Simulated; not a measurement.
# Collinear magnetic orders of CuO (Tenorite), part 2 of 3

Does CuO (Tenorite) prefer parallel or opposed moments?

Plane-wave spin-polarised DFT; first run at PBE with U = 6 eV on Cu d; each input names its own settings.

So far, largest site moment (μB): step 2 (order 1, typed as ferro ++) 0.646; step 3 (order 2, typed as antiferro +−) 0.576.

## (4) Run 3 (antiferro q=(0,1/2,0) +−+−)

Level of this step: PBE with U = 6 eV on Cu d; plane-wave spin-polarised DFT, collinear, default PAW files, self-consistent single point.

Wavevectors q are in fractions of the reciprocal vectors of the first cell as typed.

To compare like with like, the orbital state of the lowest run so far is carried over.

This order needs a doubled cell of 8 atoms.

Input file input.yaml:

```yaml
crystal:
  lattice:
    - [2.34185, -1.7113, 0.0]
    - [4.6837, 3.4226, 0.0]
    - [-0.8500274268, 0.0, 5.0578693947]
  atoms:
    - { symbol: Cu, position: [0.0, 0.25, 0.0], spin: 1.0 }
    - { symbol: Cu, position: [0.0, 0.75, 0.0], spin: -1.0 }
    - { symbol: Cu, position: [0.5, 0.0, 0.5], spin: 1.0 }
    - { symbol: Cu, position: [0.5, 0.5, 0.5], spin: -1.0 }
    - { symbol: O, position: [0.5816, 0.2092, 0.25] }
    - { symbol: O, position: [0.5816, 0.7092, 0.25] }
    - { symbol: O, position: [0.4184, 0.2908, 0.75] }
    - { symbol: O, position: [0.4184, 0.7908, 0.75] }
magnetization:
  spin_polarized: true
kpoints:
  mp_grid: { grid: [12, 6, 6] }
hamiltonian:
  xc: pbe
  hubbard:
    occupation_matrices:
      a0_more:
        matrix:
          - [0.9956, -0.0008, -0.0016, -0.0009, 0.0036]
          - [-0.0008, 0.9902, 0.0048, -0.0026, 0.0027]
          - [-0.0016, 0.0048, 0.9908, 0.0007, 0.0038]
          - [-0.0009, -0.0026, 0.0007, 0.9949, 0.0027]
          - [0.0036, 0.0027, 0.0038, 0.0027, 0.9867]
      a0_less:
        matrix:
          - [0.9964, 0.0017, -0.0035, -0.0002, 0.0044]
          - [0.0017, 0.6572, 0.247, -0.11, -0.0366]
          - [-0.0035, 0.247, 0.8157, 0.0787, 0.0327]
          - [-0.0002, -0.11, 0.0787, 0.9622, -0.0098]
          - [0.0044, -0.0366, 0.0327, -0.0098, 0.982]
      a1_more:
        matrix:
          - [0.9956, -0.0008, 0.0016, -0.0009, -0.0036]
          - [-0.0008, 0.9902, -0.0048, -0.0026, -0.0027]
          - [0.0016, -0.0048, 0.9908, -0.0007, 0.0038]
          - [-0.0009, -0.0026, -0.0007, 0.9949, -0.0027]
          - [-0.0036, -0.0027, 0.0038, -0.0027, 0.9867]
      a1_less:
        matrix:
          - [0.9964, 0.0017, 0.0035, -0.0002, -0.0044]
          - [0.0017, 0.6572, -0.247, -0.11, 0.0366]
          - [0.0035, -0.247, 0.8157, -0.0787, 0.0327]
          - [-0.0002, -0.11, -0.0787, 0.9622, 0.0098]
          - [-0.0044, 0.0366, 0.0327, 0.0098, 0.982]
    sites:
      - { site: 0, l: d, u_eff: 6.0, starting_ns: [{ spin: up, occupation_matrix: a0_more }, { spin: down, occupation_matrix: a0_less }] }
      - { site: 1, l: d, u_eff: 6.0, starting_ns: [{ spin: up, occupation_matrix: a0_less }, { spin: down, occupation_matrix: a0_more }] }
      - { site: 2, l: d, u_eff: 6.0, starting_ns: [{ spin: up, occupation_matrix: a1_more }, { spin: down, occupation_matrix: a1_less }] }
      - { site: 3, l: d, u_eff: 6.0, starting_ns: [{ spin: up, occupation_matrix: a1_less }, { spin: down, occupation_matrix: a1_more }] }
scf:
  occupations: { method: fermi_dirac, width: 0.05 }
  lower_state_search: "off"
checkpoint:
  write: ground.run
  compress: false
  write_wavefunctions: false
  write_every: 100000
```

On the command line:

```sh
$ dft run input.yaml --threads 2 --pin off --max-ram 5120MiB --backend cpu --events-out ev --progress --plain --runs-dir out
```

Numbers of over 12 decimals in the logs are rounded to 6 here.

The program printed:

```text
[...]
Crystal: 8 atoms, lattice volume = 81.080 Å³
Basis set: ecut = 420 eV, 1581 PW (Γ)
Bands: 63, of which v1, the nominal top of the filled ones, is band 50 counted from 1 (49 counted from 0)
Symmetry: 1 space group operations
[...]
k-points: 220 of 432 (time reversal used)
[...]
Starting moments: Σ|m| = 4 μB on 4 of 8 sites
[...]
Free energy (F): -28760.314429 eV
[...]
Internal energy: -28760.314383 eV  (E = F + TS)
E sigma→0 (E₀):  -28760.314406 eV
Entropy (-TS):   -0.000046 eV (-0.006 meV/atom)
Fermi energy:    11.858216 eV
[...]
--- Specified on-site occupations, and those of the state reported ---
  electrons in the specified blocks: 37.4868 specified, 37.4706 found
[...]
Occupation matrices written to <dir>
[key lines of the parts left out:]
SCF converged after 19 iterations
Magnetization: 0.0000 μB (50.0000 up, 50.0000 down)
```

Elapsed: 93 s, on 2 threads of Arm Neoverse V2, shared host; peak memory 1.5 GiB; 3.1 min of CPU time.

Site moment by atom:

```
atom  site moment (μB)
 Cu1             0.602
 Cu2            -0.602
 Cu3             0.599
 Cu4            -0.599
  O5             0.143
  O6            -0.143
  O7             0.159
  O8            -0.159
```

The run ends antiferromagnetic, with moments up to 0.602 μB, 20.3 meV an atom below the first run in free energy.

## (5) Start 4: antiferro q=(1/2,1/2,1/2) +−+−

A self-consistent run from these starting moments shows which magnetic state they lead to.

The shells start from the occupation matrices of the lowest run so far, in the hope that the orders share one orbital state.

The cell is doubled to 8 atoms to hold this order.

This run holds the same structure in another cell (a 2.900 → 5.801 Å, b 5.801 → 4.684 Å, c 5.129 → 5.544 Å, α 97.7 → 74.4°, β 97.7 → 66.5°, γ 72.3 → 36.2°).

Edit input.yaml of step 4 so:

```diff
@@ -2,14 +2,14 @@
   lattice:
-    - [2.34185, -1.7113, 0.0]
-    - [4.6837, 3.4226, 0.0]
-    - [-0.8500274268, 0.0, 5.0578693947]
+    - [4.6837, -3.4226, 0.0]
+    - [4.6837, 0.0, 0.0]
+    - [1.4918225732, -1.7113, 5.0578693947]
   atoms:
-    - { symbol: Cu, position: [0.0, 0.25, 0.0], spin: 1.0 }
-    - { symbol: Cu, position: [0.0, 0.75, 0.0], spin: -1.0 }
-    - { symbol: Cu, position: [0.5, 0.0, 0.5], spin: 1.0 }
-    - { symbol: Cu, position: [0.5, 0.5, 0.5], spin: -1.0 }
-    - { symbol: O, position: [0.5816, 0.2092, 0.25] }
-    - { symbol: O, position: [0.5816, 0.7092, 0.25] }
-    - { symbol: O, position: [0.4184, 0.2908, 0.75] }
-    - { symbol: O, position: [0.4184, 0.7908, 0.75] }
+    - { symbol: Cu, position: [0.75, 0.5, 0.0], spin: 1.0 }
+    - { symbol: Cu, position: [0.25, 0.5, 0.0], spin: -1.0 }
+    - { symbol: Cu, position: [0.0, 0.0, 0.5], spin: 1.0 }
+    - { symbol: Cu, position: [0.5, 0.0, 0.5], spin: -1.0 }
+    - { symbol: O, position: [0.9566, 0.4184, 0.25] }
+    - { symbol: O, position: [0.4566, 0.4184, 0.25] }
+    - { symbol: O, position: [0.5434, 0.5816, 0.75] }
+    - { symbol: O, position: [0.0434, 0.5816, 0.75] }
 magnetization:
@@ -17,3 +17,3 @@
 kpoints:
-  mp_grid: { grid: [12, 6, 6] }
+  mp_grid: { grid: [11, 11, 11] }
 hamiltonian:
```

The program printed:

```text
[...]
Crystal: 8 atoms, lattice volume = 81.080 Å³
Basis set: ecut = 420 eV, 1589 PW (Γ)
Bands: 63, of which v1, the nominal top of the filled ones, is band 50 counted from 1 (49 counted from 0)
Symmetry: 2 space group operations
[...]
k-points: 366 of 1331 (time reversal used)
[...]
Starting moments: Σ|m| = 4 μB on 4 of 8 sites
[...]
Free energy (F): -28760.342672 eV
[...]
Internal energy: -28760.342648 eV  (E = F + TS)
E sigma→0 (E₀):  -28760.342660 eV
Entropy (-TS):   -0.000024 eV (-0.003 meV/atom)
Fermi energy:    11.889365 eV
[...]
--- Specified on-site occupations, and those of the state reported ---
  electrons in the specified blocks: 37.4868 specified, 37.4841 found
[...]
Occupation matrices written to <dir>
[key lines of the parts left out:]
SCF converged after 19 iterations
Magnetization: 0.0000 μB (50.0000 up, 50.0000 down)
```

The job ended after 2.5 min (2 threads; peak memory 2.4 GiB; 5 min of CPU time).

The run ends antiferromagnetic, with moments up to 0.595 μB, 23.9 meV an atom below the first run in free energy.

## (6) Run 5 (antiferro q=(1/2,1/2,0) +−+−)

The density is converged from the given moments; the state reached depends on that start.

To compare like with like, the orbital state of the lowest run so far is carried over.

This order needs a doubled cell of 8 atoms.

This run holds the same structure in another cell (c 5.544 → 5.129 Å, α 74.4 → 99.5°, β 66.5 → 97.7°).

Edit input.yaml of step 5 so:

```diff
@@ -4,3 +4,3 @@
     - [4.6837, 0.0, 0.0]
-    - [1.4918225732, -1.7113, 5.0578693947]
+    - [-0.8500274268, 0.0, 5.0578693947]
   atoms:
@@ -8,8 +8,8 @@
     - { symbol: Cu, position: [0.25, 0.5, 0.0], spin: -1.0 }
-    - { symbol: Cu, position: [0.0, 0.0, 0.5], spin: 1.0 }
-    - { symbol: Cu, position: [0.5, 0.0, 0.5], spin: -1.0 }
-    - { symbol: O, position: [0.9566, 0.4184, 0.25] }
-    - { symbol: O, position: [0.4566, 0.4184, 0.25] }
-    - { symbol: O, position: [0.5434, 0.5816, 0.75] }
-    - { symbol: O, position: [0.0434, 0.5816, 0.75] }
+    - { symbol: Cu, position: [0.25, 0.0, 0.5], spin: 1.0 }
+    - { symbol: Cu, position: [0.75, 0.0, 0.5], spin: -1.0 }
+    - { symbol: O, position: [0.0816, 0.4184, 0.25] }
+    - { symbol: O, position: [0.5816, 0.4184, 0.25] }
+    - { symbol: O, position: [0.9184, 0.5816, 0.75] }
+    - { symbol: O, position: [0.4184, 0.5816, 0.75] }
 magnetization:
@@ -17,3 +17,3 @@
 kpoints:
-  mp_grid: { grid: [11, 11, 11] }
+  mp_grid: { grid: [6, 12, 6] }
 hamiltonian:
```

The program printed:

```text
[...]
Crystal: 8 atoms, lattice volume = 81.080 Å³
Basis set: ecut = 420 eV, 1593 PW (Γ)
Bands: 63, of which v1, the nominal top of the filled ones, is band 50 counted from 1 (49 counted from 0)
Symmetry: 4 space group operations
[...]
k-points: 134 of 432
[...]
Starting moments: Σ|m| = 4 μB on 4 of 8 sites
[...]
Free energy (F): -28760.443006 eV
[...]
Internal energy: -28760.442992 eV  (E = F + TS)
E sigma→0 (E₀):  -28760.442999 eV
Entropy (-TS):   -0.000013 eV (-0.002 meV/atom)
Fermi energy:    11.953266 eV
[...]
--- Specified on-site occupations, and those of the state reported ---
  electrons in the specified blocks: 37.4868 specified, 37.5043 found
[...]
Occupation matrices written to <dir>
[key lines of the parts left out:]
SCF converged after 19 iterations
Magnetization: 0.0000 μB (50.0000 up, 50.0000 down)
```

Wall time 37 s (2 threads); peak memory 1.1 GiB; 70 s of CPU time.

The run ends antiferromagnetic, with moments up to 0.581 μB, 36.4 meV an atom below the first run in free energy.

## (7) Start 6: antiferro q=(0,0,1/2) +−+−

To compare like with like, the orbital state of the lowest run so far is carried over.

This order needs a doubled cell of 8 atoms.

This run holds the same structure in another cell (a 5.801 → 2.900 Å, b 4.684 → 2.900 Å, c 5.129 → 10.258 Å, α 99.5 → 97.7°, γ 36.2 → 72.3°).

Input file input.yaml:

```yaml
crystal:
  lattice:
    - [2.34185, -1.7113, 0.0]
    - [2.34185, 1.7113, 0.0]
    - [-1.7000548536, 0.0, 10.1157387894]
  atoms:
    - { symbol: Cu, position: [0.0, 0.5, 0.0], spin: 1.0 }
    - { symbol: Cu, position: [0.0, 0.5, 0.5], spin: -1.0 }
    - { symbol: Cu, position: [0.5, 0.0, 0.25], spin: 1.0 }
    - { symbol: Cu, position: [0.5, 0.0, 0.75], spin: -1.0 }
    - { symbol: O, position: [0.5816, 0.4184, 0.125] }
    - { symbol: O, position: [0.5816, 0.4184, 0.625] }
    - { symbol: O, position: [0.4184, 0.5816, 0.375] }
    - { symbol: O, position: [0.4184, 0.5816, 0.875] }
magnetization:
  spin_polarized: true
kpoints:
  mp_grid: { grid: [12, 12, 3] }
hamiltonian:
  xc: pbe
  hubbard:
    occupation_matrices:
      a0_more:
        matrix:
          - [0.9962, -0.0008, -0.0014, -0.0017, 0.0036]
          - [-0.0008, 0.9905, 0.0054, -0.0024, 0.003]
          - [-0.0014, 0.0054, 0.9904, 0.0008, 0.0039]
          - [-0.0017, -0.0024, 0.0008, 0.9957, 0.0028]
          - [0.0036, 0.003, 0.0039, 0.0028, 0.987]
      a0_less:
        matrix:
          - [0.9958, 0.0031, -0.0045, 0.0011, 0.0047]
          - [0.0031, 0.6622, 0.2451, -0.111, -0.0347]
          - [-0.0045, 0.2451, 0.8157, 0.0801, 0.0315]
          - [0.0011, -0.111, 0.0801, 0.9599, -0.0097]
          - [0.0047, -0.0347, 0.0315, -0.0097, 0.9819]
      a1_more:
        matrix:
          - [0.9962, -0.0008, 0.0014, -0.0017, -0.0036]
          - [-0.0008, 0.9905, -0.0054, -0.0024, -0.003]
          - [0.0014, -0.0054, 0.9904, -0.0008, 0.0039]
          - [-0.0017, -0.0024, -0.0008, 0.9957, -0.0028]
          - [-0.0036, -0.003, 0.0039, -0.0028, 0.987]
      a1_less:
        matrix:
          - [0.9958, 0.0031, 0.0045, 0.0011, -0.0047]
          - [0.0031, 0.6622, -0.2451, -0.111, 0.0347]
          - [0.0045, -0.2451, 0.8157, -0.0801, 0.0315]
          - [0.0011, -0.111, -0.0801, 0.9599, 0.0097]
          - [-0.0047, 0.0347, 0.0315, 0.0097, 0.9819]
    sites:
      - { site: 0, l: d, u_eff: 6.0, starting_ns: [{ spin: up, occupation_matrix: a0_more }, { spin: down, occupation_matrix: a0_less }] }
      - { site: 1, l: d, u_eff: 6.0, starting_ns: [{ spin: up, occupation_matrix: a0_less }, { spin: down, occupation_matrix: a0_more }] }
      - { site: 2, l: d, u_eff: 6.0, starting_ns: [{ spin: up, occupation_matrix: a1_more }, { spin: down, occupation_matrix: a1_less }] }
      - { site: 3, l: d, u_eff: 6.0, starting_ns: [{ spin: up, occupation_matrix: a1_less }, { spin: down, occupation_matrix: a1_more }] }
scf:
  occupations: { method: fermi_dirac, width: 0.05 }
  lower_state_search: "off"
checkpoint:
  write: ground.run
  compress: false
  write_wavefunctions: false
  write_every: 100000
```

The program printed:

```text
[...]
Crystal: 8 atoms, lattice volume = 81.080 Å³
Basis set: ecut = 420 eV, 1569 PW (Γ)
Bands: 63, of which v1, the nominal top of the filled ones, is band 50 counted from 1 (49 counted from 0)
Symmetry: 2 space group operations
[...]
k-points: 121 of 432 (time reversal used)
[...]
Starting moments: Σ|m| = 4 μB on 4 of 8 sites
[...]
Free energy (F): -28760.331235 eV
[...]
Internal energy: -28760.331205 eV  (E = F + TS)
E sigma→0 (E₀):  -28760.331220 eV
Entropy (-TS):   -0.000030 eV (-0.004 meV/atom)
Fermi energy:    11.891289 eV
[...]
--- Specified on-site occupations, and those of the state reported ---
  electrons in the specified blocks: 37.5012 specified, 37.4698 found
[...]
Occupation matrices written to <dir>
[key lines of the parts left out:]
SCF converged after 22 iterations
Magnetization: 0.0000 μB (50.0000 up, 50.0000 down)
```

Run time: 58 s. Hardware: 2 threads; peak memory 0.99 GiB; 1.9 min of CPU time.

The run ends antiferromagnetic, with moments up to 0.601 μB, 22.4 meV an atom below the first run in free energy.

## (8) Start 7: antiferro +−

An open shell under U can end in several orbital states, so this order is run again from the occupation matrices of the lowest run so far.

Edit input.yaml of step 7 so:

```diff
@@ -4,12 +4,8 @@
     - [2.34185, 1.7113, 0.0]
-    - [-1.7000548536, 0.0, 10.1157387894]
+    - [-0.8500274268, 0.0, 5.0578693947]
   atoms:
     - { symbol: Cu, position: [0.0, 0.5, 0.0], spin: 1.0 }
-    - { symbol: Cu, position: [0.0, 0.5, 0.5], spin: -1.0 }
-    - { symbol: Cu, position: [0.5, 0.0, 0.25], spin: 1.0 }
-    - { symbol: Cu, position: [0.5, 0.0, 0.75], spin: -1.0 }
-    - { symbol: O, position: [0.5816, 0.4184, 0.125] }
-    - { symbol: O, position: [0.5816, 0.4184, 0.625] }
-    - { symbol: O, position: [0.4184, 0.5816, 0.375] }
-    - { symbol: O, position: [0.4184, 0.5816, 0.875] }
+    - { symbol: Cu, position: [0.5, 0.0, 0.5], spin: -1.0 }
+    - { symbol: O, position: [0.5816, 0.4184, 0.25] }
+    - { symbol: O, position: [0.4184, 0.5816, 0.75] }
 magnetization:
@@ -17,3 +13,3 @@
 kpoints:
-  mp_grid: { grid: [12, 12, 3] }
+  mp_grid: { grid: [12, 12, 6] }
 hamiltonian:
@@ -52,5 +48,3 @@
       - { site: 0, l: d, u_eff: 6.0, starting_ns: [{ spin: up, occupation_matrix: a0_more }, { spin: down, occupation_matrix: a0_less }] }
-      - { site: 1, l: d, u_eff: 6.0, starting_ns: [{ spin: up, occupation_matrix: a0_less }, { spin: down, occupation_matrix: a0_more }] }
-      - { site: 2, l: d, u_eff: 6.0, starting_ns: [{ spin: up, occupation_matrix: a1_more }, { spin: down, occupation_matrix: a1_less }] }
-      - { site: 3, l: d, u_eff: 6.0, starting_ns: [{ spin: up, occupation_matrix: a1_less }, { spin: down, occupation_matrix: a1_more }] }
+      - { site: 1, l: d, u_eff: 6.0, starting_ns: [{ spin: up, occupation_matrix: a1_less }, { spin: down, occupation_matrix: a1_more }] }
 scf:
```

The program printed:

```text
[...]
Crystal: 4 atoms, lattice volume = 40.540 Å³
Basis set: ecut = 420 eV, 787 PW (Γ)
Bands: 32, of which v1, the nominal top of the filled ones, is band 25 counted from 1 (24 counted from 0)
Symmetry: 2 space group operations
[...]
k-points: 436 of 864
[...]
Starting moments: Σ|m| = 2 μB on 2 of 4 sites
[...]
Free energy (F): -14380.205133 eV
[...]
Internal energy: -14380.205109 eV  (E = F + TS)
E sigma→0 (E₀):  -14380.205121 eV
Entropy (-TS):   -0.000025 eV (-0.006 meV/atom)
Fermi energy:    11.887370 eV
[...]
--- Specified on-site occupations, and those of the state reported ---
  electrons in the specified blocks: 18.7506 specified, 18.7460 found
[...]
Occupation matrices written to <dir>
[key lines of the parts left out:]
SCF converged after 17 iterations
Magnetization: 0.0000 μB (25.0000 up, 25.0000 down)
```

Wall time 44 s (2 threads); peak memory 1.1 GiB; 87 s of CPU time.

The run ends antiferromagnetic, with moments up to 0.576 μB, 32.3 meV an atom below the first run in free energy.

It ends on the same state as the earlier run of this order.

## (9) Run 8 (antiferro q=(1/2,1/2,1/2) +−+−)

The same order again, its shells started from the orbital state of the lowest run.

Edit input.yaml of step 8 so:

```diff
@@ -2,10 +2,14 @@
   lattice:
-    - [2.34185, -1.7113, 0.0]
-    - [2.34185, 1.7113, 0.0]
-    - [-0.8500274268, 0.0, 5.0578693947]
+    - [4.6837, -3.4226, 0.0]
+    - [4.6837, 0.0, 0.0]
+    - [1.4918225732, -1.7113, 5.0578693947]
   atoms:
-    - { symbol: Cu, position: [0.0, 0.5, 0.0], spin: 1.0 }
+    - { symbol: Cu, position: [0.75, 0.5, 0.0], spin: 1.0 }
+    - { symbol: Cu, position: [0.25, 0.5, 0.0], spin: -1.0 }
+    - { symbol: Cu, position: [0.0, 0.0, 0.5], spin: 1.0 }
     - { symbol: Cu, position: [0.5, 0.0, 0.5], spin: -1.0 }
-    - { symbol: O, position: [0.5816, 0.4184, 0.25] }
-    - { symbol: O, position: [0.4184, 0.5816, 0.75] }
+    - { symbol: O, position: [0.9566, 0.4184, 0.25] }
+    - { symbol: O, position: [0.4566, 0.4184, 0.25] }
+    - { symbol: O, position: [0.5434, 0.5816, 0.75] }
+    - { symbol: O, position: [0.0434, 0.5816, 0.75] }
 magnetization:
@@ -13,3 +17,3 @@
 kpoints:
-  mp_grid: { grid: [12, 12, 6] }
+  mp_grid: { grid: [11, 11, 11] }
 hamiltonian:
@@ -48,3 +52,5 @@
       - { site: 0, l: d, u_eff: 6.0, starting_ns: [{ spin: up, occupation_matrix: a0_more }, { spin: down, occupation_matrix: a0_less }] }
-      - { site: 1, l: d, u_eff: 6.0, starting_ns: [{ spin: up, occupation_matrix: a1_less }, { spin: down, occupation_matrix: a1_more }] }
+      - { site: 1, l: d, u_eff: 6.0, starting_ns: [{ spin: up, occupation_matrix: a0_less }, { spin: down, occupation_matrix: a0_more }] }
+      - { site: 2, l: d, u_eff: 6.0, starting_ns: [{ spin: up, occupation_matrix: a1_more }, { spin: down, occupation_matrix: a1_less }] }
+      - { site: 3, l: d, u_eff: 6.0, starting_ns: [{ spin: up, occupation_matrix: a1_less }, { spin: down, occupation_matrix: a1_more }] }
 scf:
```

The program printed:

```text
Cu: projections on atomic orbitals take those of the free atom [Ne] 3s2 3p6 3d10 4s1, of charge +0.00 (hamiltonian.pseudopotentials.projection_atoms); the dataset's partial waves leave at most 2.0e-6 of an orbital's norm unspanned inside its sphere
O: projections on atomic orbitals take those of the free atom [He] 2s2 2p4, of charge +0.00 (hamiltonian.pseudopotentials.projection_atoms); the dataset's partial waves leave at most 1.9e-8 of an orbital's norm unspanned inside its sphere
Engine: dft, aarch64-unknown-linux-gnu
Pseudopotentials: kind: paw
[...]
SCF iter  20: F=—  HF=-28760.342678 eV  |F-HF|=—  |Δ(HF+E_count)|=   1.44e-5  Δρ=1.22e-4 (↑1.22e-4 ↓1.22e-4)  dr2=2.41e-5  dr2_m=9.05e-7  M=0.000 μB ∫|m|=3.110 μB  β_m=0.63  ethr=2.76e-10  ⟨swp⟩=3.0  Hψ=51319  notcnv=0  defer=2136
SCF iter  21: F=—  HF=-28760.342671 eV  |F-HF|=—  |Δ(HF+E_count)|=   6.49e-6  Δρ=1.16e-5 (↑1.16e-5 ↓1.16e-5)  dr2=1.18e-7  dr2_m=2.09e-8  M=0.000 μB ∫|m|=3.111 μB  β_m=0.82  ethr=2.76e-10  ⟨swp⟩=3.0  Hψ=49239  notcnv=0  defer=2136
Error: SIGTERM received: cancelled by the caller after 21 completed SCF iterations
```

Wall time 2.9 min (2 threads); peak memory 2.4 GiB.

Residual by cycle:

cycle, log10 residual and a bar from the least value:
```
        1       -0.2 ##############################
        3       -0.7 ############################
        5       -2.3 #####################
        6       -3.2 #################
        8       -3.0 ##################
       10       -4.2 ############
       12       -4.2 ############
       14       -4.0 #############
       16       -4.9 #########
       17       -5.1 ########
       19       -5.0 #########
       21       -6.9
```

The run was cut off at its time limit.

After 21 cycles the residual stands at 1.2e-7.

The program's message: “Error: SIGTERM received: cancelled by the caller after 21 completed SCF iterations”

[end of part 2 of 3]

[Logs and program files are shortened in this print: banners, set-up blocks, solver, clock and traceback lines can be left out without a mark of their own.]

[Logs are printed without paths, hosts, clocks, repeated set-up lines and the standing remarks that a program may print on its own settings, such as how far it seeks lower states.]

[Hosts, paths, dates, database ids (printed as entryN), source tags and the programs' standing remarks are cut or masked in the printed files.]

[Where a cell is said to come from a database of computed structures, the database is the Materials Project.]
